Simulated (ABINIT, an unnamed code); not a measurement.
# H (I4/mmm): response to strain, field and displacements

How stiff is H (I4/mmm), and how do its ions respond?

Calculated with ABINIT 10.8.3; DFT LDA, scalar-relativistic, plane waves, PseudoDojo norm-conserving pseudopotentials.

### 1. Set-up

Symmetry: I4/mmm, No. 139, tetragonal system. Conventional cell: a = 2.815 Å, b = 2.815 Å, c = 3.864 Å, α = 90.00°, β = 90.00°, γ = 90.00°. H has 1 H at 0.77 Å nearest.

### 2. Relaxing the cell and atoms

The harmonic expansion needs vanishing forces, and a free crystal bears no stress, so cell and atoms are brought to rest. Stress is more sensitive to the basis than forces are: the last 3 Ha under the cutoff are smoothed with ecutsm.

The starting cell comes from a relaxation made beforehand in the unnamed code (LDA, PseudoDojo NC).

The input, relax.abi:

```
# relaxation
ionmov 2
optcell 2
dilatmx 1.08
ntime 40
tolmxf 1.0d-05
tolvrs 1.0d-14
prtwf 0
prtden 0
chksymtnons 0

# basis, mesh and filling
ecut 39.0
ecutsm 3.0
ngkpt 10 10 10
nshiftk 1
shiftk 0.0 0.0 0.0
istwfk *1
occopt 1
nband 1
nstep 100
diemac 9.0
prtebands 0
prtgsr 0
useylm 1

# cell and atoms
acell 5.24236935 5.24236935 5.24236935
rprim 
    -0.5074528732 0.5074528732 0.6964073254
    0.5074528732 -0.5074528732 0.6964073254
    0.5074528732 0.5074528732 -0.6964073254
ntypat 1
znucl 1
natom 2
typat 1 1
xred 
    0.9003430798 0.9003430798 0.0
    0.0996569202 0.0996569202 0.0
pp_dirpath "./pseudo"
pseudos "H.upf"
```

Started as:

```
$ OMP_NUM_THREADS=1 mpirun -n 2 abinit relax.abi > relax.log
```

Numbers of over 12 decimals in the logs are rounded to 6 here.

relax.abo, the main output file:

```text
[banners, grids, parts of the stress and lines that vanish by symmetry left out]
- input  file    -> relax.abi
- output file    -> relax.abo
- root for input  files -> relaxi
[...]
Symmetries : space group I4/m m m (#139); Bravais tI (body-center tetrag.)
[...]
mpw =        1543          nfft =       32768          nkpt =         102
[...]
== DATASET  1 ==================================================================
[...]
cutoff_energies: {ecut:  39.0, pawecutdg:  -1.0, }
[...]
ETOT  1  -1.136914    -1.137E+00 1.166E-04 3.199E+01
 ETOT  2  -1.141716    -4.801E-03 8.135E-09 1.270E-01
 ETOT  3  -1.141721    -5.818E-06 4.695E-08 8.730E-03
 ETOT  4  -1.141722    -3.705E-07 2.691E-09 2.472E-05
 ETOT  5  -1.141722    -3.973E-10 4.226E-12 2.222E-07
[...]
At SCF step    9       vres2   =  7.29E-17 < tolvrs=  1.00E-14 =>converged.
[...]
sigma(1 1)=  2.91711074E-07  sigma(3 2)=  0.00000000E+00
  sigma(2 2)=  2.91711074E-07  sigma(3 1)=  0.00000000E+00
  sigma(3 3)=  8.41278017E-07  sigma(2 1)=  0.00000000E+00
[...]
convergence: {deltae:  3.997E-15, res2:  7.294E-17, residm:  1.037E-20, diffor: null, }
etotal    :  -1.14172183E+00
[...]
ETOT  1  -1.141722    -1.142E+00 5.401E-11 1.824E-06
[...]
At SCF step    6       vres2   =  9.25E-17 < tolvrs=  1.00E-14 =>converged.
[...]
sigma(1 1)=  2.85483846E-07  sigma(3 2)=  0.00000000E+00
  sigma(2 2)=  2.85483846E-07  sigma(3 1)=  0.00000000E+00
  sigma(3 3)=  4.69263530E-07  sigma(2 1)=  0.00000000E+00
[...]
convergence: {deltae:  2.642E-14, res2:  9.250E-17, residm:  8.659E-21, diffor: null, }
etotal    :  -1.14172183E+00
[...]
ETOT  1  -1.141722    -1.142E+00 2.334E-10 3.510E-06
[...]
At SCF step    6       vres2   =  6.32E-17 < tolvrs=  1.00E-14 =>converged.
[...]
sigma(1 1)=  2.73486326E-07  sigma(3 2)=  0.00000000E+00
  sigma(2 2)=  2.73486326E-07  sigma(3 1)=  0.00000000E+00
  sigma(3 3)=  1.89149048E-07  sigma(2 1)=  0.00000000E+00
[...]
convergence: {deltae: -3.619E-14, res2:  6.318E-17, residm:  5.032E-21, diffor: null, }
etotal    :  -1.14172183E+00
[...]
ETOT  1  -1.141722    -1.142E+00 1.563E-08 2.008E-05
[...]
At SCF step    6       vres2   =  5.11E-16 < tolvrs=  1.00E-14 =>converged.
[...]
sigma(1 1)=  2.42180601E-07  sigma(3 2)=  0.00000000E+00
  sigma(2 2)=  2.42180601E-07  sigma(3 1)=  0.00000000E+00
  sigma(3 3)= -1.62063302E-07  sigma(2 1)=  0.00000000E+00
[...]
convergence: {deltae:  9.104E-15, res2:  5.109E-16, residm:  3.122E-20, diffor: null, }
etotal    :  -1.14172184E+00
[...]
ETOT  1  -1.141722    -1.142E+00 5.301E-08 1.165E-04
[...]
sigma(1 1)=  1.64286671E-07  sigma(3 2)=  0.00000000E+00
  sigma(2 2)=  1.64286671E-07  sigma(3 1)=  0.00000000E+00
[...]
convergence: {deltae:  2.287E-14, res2:  4.645E-15, residm:  2.026E-19, diffor: null, }
etotal    :  -1.14172185E+00
[...]
ETOT  1  -1.141722    -1.142E+00 3.530E-05 2.731E-04
[...]
convergence: {deltae:  2.309E-14, res2:  2.107E-17, residm:  1.333E-21, diffor: null, }
etotal    :  -1.14172186E+00
[...]
ETOT  1  -1.141722    -1.142E+00 2.629E-07 1.772E-04
[...]
convergence: {deltae: -1.110E-14, res2:  1.309E-17, residm:  1.273E-21, diffor: null, }
etotal    :  -1.14172187E+00
[...]
ETOT  1  -1.141722    -1.142E+00 4.774E-10 6.371E-06
[...]
At SCF step    6       vres2   =  6.15E-16 < tolvrs=  1.00E-14 =>converged.
[...]
sigma(2 2)= -7.68748714E-08  sigma(3 1)=  0.00000000E+00
  sigma(3 3)= -7.18310561E-08  sigma(2 1)=  0.00000000E+00
[...]
convergence: {deltae: -3.175E-14, res2:  6.150E-16, residm:  3.874E-20, diffor: null, }
etotal    :  -1.14172187E+00
[...]
ETOT  1  -1.141722    -1.142E+00 2.719E-12 1.841E-06
[...]
ETOT  5  -1.141722    -3.775E-15 6.660E-19 1.430E-14
 ETOT  6  -1.141722    -4.019E-14 2.751E-21 3.149E-17
 At SCF step    6       vres2   =  3.15E-17 < tolvrs=  1.00E-14 =>converged.
[...]
sigma(1 1)= -6.68681168E-08  sigma(3 2)=  0.00000000E+00
  sigma(2 2)= -6.68681168E-08  sigma(3 1)=  0.00000000E+00
  sigma(3 3)=  6.67572480E-08  sigma(2 1)=  0.00000000E+00
[...]
convergence: {deltae: -4.019E-14, res2:  3.149E-17, residm:  2.751E-21, diffor: null, }
etotal    :  -1.14172187E+00
[...]
At Broyd/MD step   9, gradients are converged :
[...]
sigma(1 1)= -6.68681168E-08  sigma(3 2)=  0.00000000E+00
  sigma(2 2)= -6.68681168E-08  sigma(3 1)=  0.00000000E+00
  sigma(3 3)=  6.67572480E-08  sigma(2 1)=  0.00000000E+00
[...]
- sigma(1 1)= -1.96732792E-03  sigma(3 2)=  0.00000000E+00
- sigma(2 2)= -1.96732792E-03  sigma(3 1)=  0.00000000E+00
- sigma(3 3)=  1.96406605E-03  sigma(2 1)=  0.00000000E+00
[...]
fcart      7.5659399153E-23 -1.8903839686E-22 -1.2640228429E-06
           strten     -6.6868116807E-08 -6.6868116807E-08  6.6757248049E-08
================================================================================

[key lines of the parts left out:]
pressure_GPa:   6.5686E-04
Total energy (etotal) [Ha]= -1.14172187065242E+00
```

Wall time 19 s (2 MPI ranks of Arm Neoverse N1, shared host).

Little changed from the start: no atom moved by 0.005 Å and no cell edge by 0.1 %.

This step gave:

- volume per atom: 7.642 Å³
- pressure: 6.57e-4 GPa

The volume changes by -0.2 % from the cell with which this run began.

### 3. Self-consistent run for the response

The response is built on these wavefunctions, so the potential is converged far more tightly than an energy would need. ecutsm smooths the kinetic energy at the cutoff, which the strain response needs since the basis changes with the cell.

The input, gs.abi:

```
# ground state
tolvrs 1.0d-16
prtden 1
prtwf 1

# basis, mesh and filling
ecut 39.0
ecutsm 3.0
ngkpt 12 12 12
nshiftk 1
shiftk 0.0 0.0 0.0
istwfk *1
occopt 1
nband 1
nstep 100
diemac 9.0
prtebands 0
prtgsr 0
useylm 1

# cell and atoms
acell 5.23863095 5.23863095 5.23863095
rprim 
    -0.5075181445 0.5075181445 0.6963121901
    0.5075181445 -0.5075181445 0.6963121901
    0.5075181445 0.5075181445 -0.6963121901
ntypat 1
znucl 1
natom 2
typat 1 1
xred 
    0.9002639384 0.9002639384 0.0
    0.0997360616 0.0997360616 0.0
pp_dirpath "./pseudo"
pseudos "H.upf"
```

Started as:

```
$ OMP_NUM_THREADS=1 mpirun -n 2 abinit gs.abi > gs.log
```

gs.abo, the main output file:

```text
[banners, grids, parts of the stress and lines that vanish by symmetry left out]
- input  file    -> gs.abi
- output file    -> gs.abo
- root for input  files -> gsi
[...]
Symmetries : space group I4/m m m (#139); Bravais tI (body-center tetrag.)
[...]
mpw =        1220          nfft =       27000          nkpt =         163
[...]
== DATASET  1 ==================================================================
[...]
cutoff_energies: {ecut:  39.0, pawecutdg:  -1.0, }
[...]
ETOT  1  -1.136922    -1.137E+00 1.123E-04 2.635E+01
 ETOT  2  -1.141716    -4.794E-03 1.228E-08 1.043E-01
 ETOT  3  -1.141722    -5.802E-06 4.736E-08 7.147E-03
 ETOT  4  -1.141722    -3.678E-07 2.504E-09 2.022E-05
 ETOT  5  -1.141722    -3.926E-10 3.937E-12 1.810E-07
 ETOT  6  -1.141722    -3.276E-12 4.018E-14 4.571E-10
 ETOT  7  -1.141722    -2.487E-14 2.204E-16 3.385E-12
 ETOT  8  -1.141722     1.710E-14 1.696E-18 1.937E-14
 ETOT  9  -1.141722    -5.596E-14 1.139E-20 5.852E-17
 At SCF step    9       vres2   =  5.85E-17 < tolvrs=  1.00E-16 =>converged.
[...]
sigma(1 1)= -6.63084347E-08  sigma(3 2)=  0.00000000E+00
  sigma(2 2)= -6.63084347E-08  sigma(3 1)=  0.00000000E+00
  sigma(3 3)=  6.72218173E-08  sigma(2 1)=  0.00000000E+00
[...]
convergence: {deltae: -5.596E-14, res2:  5.852E-17, residm:  1.139E-20, diffor: null, }
etotal    :  -1.14172187E+00
[...]
sigma(1 1)= -6.63084347E-08  sigma(3 2)=  0.00000000E+00
  sigma(2 2)= -6.63084347E-08  sigma(3 1)=  0.00000000E+00
  sigma(3 3)=  6.72218173E-08  sigma(2 1)=  0.00000000E+00
[...]
- sigma(1 1)= -1.95086150E-03  sigma(3 2)=  0.00000000E+00
- sigma(2 2)= -1.95086150E-03  sigma(3 1)=  0.00000000E+00
- sigma(3 3)=  1.97773415E-03  sigma(2 1)=  0.00000000E+00
[...]
fcart      2.2640201758E-22 -3.8295778439E-23 -1.2660941640E-06
           strten     -6.6308434728E-08 -6.6308434728E-08  6.7221817346E-08
================================================================================

[key lines of the parts left out:]
pressure_GPa:   6.4133E-04
```

Elapsed: 5.7 s, on 2 MPI ranks; 11 s of CPU time.

Read from the output:

| Item | Value |
| --- | --- |
| pressure | 6.41e-4 GPa |

The cell stands at 6.4e-4 GPa, close enough for phonons.

### 4. Empty bands

Empty bands on the ground state's density check that the gap assumed so far is there in this cell.

The input, gap.abi:

```
# empty bands on the ground state's density
iscf -2
getden_filepath "gso_DEN"
tolwfr 1.0d-12
nbdbuf 2
prtwf 0

# basis, mesh and filling
ecut 39.0
ecutsm 3.0
ngkpt 12 12 12
nshiftk 1
shiftk 0.0 0.0 0.0
istwfk *1
occopt 1
nband 5
nstep 100
diemac 9.0
prtebands 0
prtgsr 0
useylm 1

# cell and atoms
acell 5.23863095 5.23863095 5.23863095
rprim 
    -0.5075181445 0.5075181445 0.6963121901
    0.5075181445 -0.5075181445 0.6963121901
    0.5075181445 0.5075181445 -0.6963121901
ntypat 1
znucl 1
natom 2
typat 1 1
xred 
    0.9002639384 0.9002639384 0.0
    0.0997360616 0.0997360616 0.0
pp_dirpath "./pseudo"
pseudos "H.upf"
```

Started as:

```
$ OMP_NUM_THREADS=1 mpirun -n 2 abinit gap.abi > gap.log
```

gap.abo, the main output file:

```text
[banners, grids, parts of the stress and lines that vanish by symmetry left out]
- input  file    -> gap.abi
- output file    -> gap.abo
- root for input  files -> gapi
[...]
Symmetries : space group I4/m m m (#139); Bravais tI (body-center tetrag.)
[...]
mpw =        1220          nfft =       27000          nkpt =         163
[...]
== DATASET  1 ==================================================================
[...]
cutoff_energies: {ecut:  39.0, pawecutdg:  -1.0, }
[...]
-outvars: echo values of variables after computation
            acell      5.2386309500E+00  5.2386309500E+00  5.2386309500E+00 Bohr
================================================================================
```

The job ended after 8.8 s (2 MPI ranks; 18 s of CPU time).

Read from the output:

```yaml
gap_on_the_k_mesh: 7.192 eV
```

In this cell the gap on the mesh is 7.2 eV, indirect (smallest direct 7.7 eV), so fixed occupations hold.

### 5. Zone-centre response

The derivative of the wavefunctions by k comes first, since the response to a field is built on it; then the field and the displacements that symmetry doesn't supply are solved at q = 0. Strain perturbations add the elastic tensor; with an inversion centre the piezoelectric one vanishes.

It reads the wavefunctions written in step 3.

The input, dfpt_gamma.abi:

```
ndtset 2

# common to the responses
getwfk_filepath "gso_WFK"
kptopt 2
nqpt 1
qpt 0.0 0.0 0.0
asr 0
chneut 0

# d/dk
rfelfd1 2
rfdir1 1 1 1
iscf1 -3
tolwfr1 1.0d-20

# displacements, field, strain
rfphon2 1
rfatpol2 1 2
rfdir2 1 1 1
rfelfd2 3
getddk2 1
rfstrs2 3
tolvrs2 1.0d-10
prtwf2 0

# basis, mesh and filling
ecut 39.0
ecutsm 3.0
ngkpt 12 12 12
nshiftk 1
shiftk 0.0 0.0 0.0
istwfk *1
occopt 1
nband 1
nstep 100
diemac 9.0
prtebands 0
prtgsr 0
useylm 1

# cell and atoms
acell 5.23863095 5.23863095 5.23863095
rprim 
    -0.5075181445 0.5075181445 0.6963121901
    0.5075181445 -0.5075181445 0.6963121901
    0.5075181445 0.5075181445 -0.6963121901
ntypat 1
znucl 1
natom 2
typat 1 1
xred 
    0.9002639384 0.9002639384 0.0
    0.0997360616 0.0997360616 0.0
pp_dirpath "./pseudo"
pseudos "H.upf"
```

Started as:

```
$ OMP_NUM_THREADS=1 mpirun -n 2 abinit dfpt_gamma.abi > dfpt_gamma.log
```

dfpt_gamma.abo, the main output file:

```text
[banners, grids, parts of the stress and lines that vanish by symmetry left out]
- input  file    -> dfpt_gamma.abi
- output file    -> dfpt_gamma.abo
- root for input  files -> dfpt_gammai
[...]
DATASET    1 : space group I4/m m m (#139); Bravais tI (body-center tetrag.)
[...]
nfft =       27000          nkpt =         868
[...]
DATASET    2 : space group I4/m m m (#139); Bravais tI (body-center tetrag.)
[...]
nfft =       27000          nkpt =         868
[...]
== DATASET  1 ==================================================================
[...]
cutoff_energies: {ecut:  39.0, pawecutdg:  -1.0, }
[...]
-  1.00000   1.00000  180309                  znucl, zion, pspdat
[...]
Perturbation : derivative vs k along direction   1
[...]
-ETOT  1  -4.279138     -4.279E+00 1.180E+00 0.000E+00
 ETOT  2  -4.281248     -2.111E-03 2.903E-03 0.000E+00
 ETOT  3  -4.281248     -2.397E-07 2.589E-08 0.000E+00
 ETOT  4  -4.281248     -6.281E-11 3.387E-11 0.000E+00
 ETOT  5  -4.281248     -1.243E-14 6.691E-16 0.000E+00
[...]
At SCF step    7   max residual=  9.99E-21 < tolwfr=  1.00E-20 =>converged.
[...]
Perturbation : derivative vs k along direction   2
[...]
-ETOT  1  -4.279138     -4.279E+00 1.180E+00 0.000E+00
[...]
At SCF step    7   max residual=  9.99E-21 < tolwfr=  1.00E-20 =>converged.
[...]
Perturbation : derivative vs k along direction   3
[...]
-ETOT  1  -5.590733     -5.591E+00 1.055E+00 0.000E+00
[...]
At SCF step    7   max residual=  9.75E-21 < tolwfr=  1.00E-20 =>converged.
[...]
1        1       1.2114935000    0.0000000000
     1        2      -0.3208793717   -0.0000000000
     1        3      -0.6109589193    0.0000000000
     2        1      -0.3208793717   -0.0000000000
     2        2       1.2114935000    0.0000000000
     2        3      -0.6109589193   -0.0000000000
     3        1      -0.6109589193    0.0000000000
     3        2      -0.6109589193   -0.0000000000
     3        3       2.2804782678    0.0000000000
[...]
== DATASET  2 ==================================================================
[...]
cutoff_energies: {ecut:  39.0, pawecutdg:  -1.0, }
[...]
Perturbation : displacement of atom   1   along direction   1
[...]
-ETOT  1   4.373443     -2.800E+01 1.082E-01 7.172E+02
[...]
At SCF step    8       vres2   =  4.23E-11 < tolvrs=  1.00E-10 =>converged.
[...]
Perturbation : homogeneous electric field along direction   1
[...]
-ETOT  1  -17.177718536156     -1.718E+01 1.048E+00 1.426E+03
[...]
At SCF step    8       vres2   =  4.40E-12 < tolvrs=  1.00E-10 =>converged.
[...]
-ETOT  1  6.75920984744174E-02 -1.695E+00 9.799E+00 1.454E+02
[...]
At SCF step    8       vres2   =  2.55E-12 < tolvrs=  1.00E-10 =>converged.
[...]
-ETOT  1  6.75920984747392E-02 -1.695E+00 9.799E+00 1.454E+02
[...]
At SCF step    8       vres2   =  2.55E-12 < tolvrs=  1.00E-10 =>converged.
[...]
-ETOT  1  0.703143     -9.208E-01 5.331E+00 1.758E+01
[...]
At SCF step    7       vres2   =  1.79E-11 < tolvrs=  1.00E-10 =>converged.
[...]
-ETOT  1  2.30231633802133E-02 -6.792E-01 2.180E+00 4.176E+00
[...]
At SCF step    6       vres2   =  8.49E-12 < tolvrs=  1.00E-10 =>converged.
[...]
-ETOT  1  2.30231633799867E-02 -6.792E-01 2.180E+00 4.176E+00
[...]
At SCF step    6       vres2   =  8.49E-12 < tolvrs=  1.00E-10 =>converged.
[...]
-ETOT  1  1.10387094207966E-02 -1.086E+00 8.505E+00 1.118E+01
[...]
ETOT  5  1.01121726235140E-02 -1.095E-10 1.071E-12 4.610E-09
 ETOT  6  1.01121726233673E-02 -1.468E-13 1.197E-15 8.822E-12
 At SCF step    6       vres2   =  8.82E-12 < tolvrs=  1.00E-10 =>converged.
[...]
Dielectric tensor, in cartesian coordinates,
[...]
1    4   1    4         1.8753611856        -0.0000000000
   1    4   2    4        -0.0000000000        -0.0000000000
   1    4   3    4        -0.0000000000        -0.0000000000
   2    4   1    4        -0.0000000000        -0.0000000000
   2    4   2    4         1.8753611856        -0.0000000000
   2    4   3    4        -0.0000000000        -0.0000000000
   3    4   1    4        -0.0000000000        -0.0000000000
   3    4   2    4         0.0000000000        -0.0000000000
   3    4   3    4         2.2849405209        -0.0000000000
  Effective charges, in cartesian coordinates,
[...]
1    1   1    4        -0.0000000079         0.0000000000
   2    1   1    4        -0.0000000000         0.0000000000
   3    1   1    4        -0.0000000000         0.0000000000
   1    2   1    4        -0.0000000079         0.0000000000
   2    2   1    4        -0.0000000000         0.0000000000
[...]
Effective charges, in cartesian coordinates,
[...]
Rigid-atom elastic tensor , in cartesian coordinates,
[...]
Rigid-atom proper piezoelectric tensor, in cartesian coordinates,
[...]
2    4   2    6         0.0000000000         0.0000000000
   2    4   3    6         0.0000000000         0.0000000000
   3    4   1    5         0.0000000000         0.0000000000
   3    4   2    5         0.0000000000         0.0000000000
   3    4   3    5         0.0000000000         0.0000000000
   3    4   1    6         0.0000000000         0.0000000000
   3    4   2    6         0.0000000000         0.0000000000
   3    4   3    6         0.0000000000         0.0000000000
  Phonon wavevector (reduced coordinates) :  0.00000  0.00000  0.00000
 Phonon energies in Hartree :
[...]
Phonon frequencies in cm-1    :
- -2.950705E-01 -2.950701E-01  2.787886E-01  2.149779E+02  2.149779E+02
-  4.071953E+03
  Phonon at Gamma, with non-analyticity in the
[...]
Phonon energies in Hartree :
[...]
Phonon frequencies in cm-1    :
- -2.950705E-01 -2.950701E-01  2.787886E-01  2.149779E+02  2.149779E+02
-  4.071953E+03
  Phonon at Gamma, with non-analyticity in the
[...]
Phonon energies in Hartree :
[...]
Phonon frequencies in cm-1    :
- -2.950705E-01 -2.950701E-01  2.787886E-01  2.149779E+02  2.149779E+02
-  4.071953E+03
  Phonon at Gamma, with non-analyticity in the
[...]
Phonon energies in Hartree :
[...]
Phonon frequencies in cm-1    :
- -2.950705E-01 -2.950701E-01  2.787886E-01  2.149779E+02  2.149779E+02
-  4.071953E+03
[...]
fcart2     0.0000000000E+00  0.0000000000E+00  0.0000000000E+00
           strten2     0.0000000000E+00  0.0000000000E+00  0.0000000000E+00
================================================================================
```

It took 2.1 min on 2 MPI ranks; 4.1 min of CPU time.

Numbers from this step:

| Item | Value |
| --- | --- |
| miss of the charge sum rule | 1.58e-8 e |
| largest acoustic frequency at the zone centre before the sum rule | -0.3 cm⁻¹ |
| highest optical zone-centre mode (no LO-TO term) | 4072 cm⁻¹ |
| lowest optical zone-centre mode | 215.0 cm⁻¹ |
| mean high-frequency dielectric constant | 2.012 |

The Born charge (rows field, columns displacement), before the sum rule vanishes on all sites.

High-frequency dielectric tensor:

```
1.88 0.00 0.00
0.00 1.88 0.00
0.00 0.00 2.28
```

The acoustic modes at Γ come out as far as 0.3 cm⁻¹ from zero, where they should vanish, a small numerical error; the Born charges miss their sum rule by 1.6e-8 e, which is good.

(Part 1 of 3 ends here.)

[Host names and launcher messages were left out of these logs when they were recorded.]

[Logs are printed without paths, hosts, clocks, repeated set-up lines and the standing remarks that a program may print on its own settings, such as how far it seeks lower states.]

[Hosts, paths, dates, database ids (printed as entryN), source tags and the programs' standing remarks are cut or masked in the printed files.]
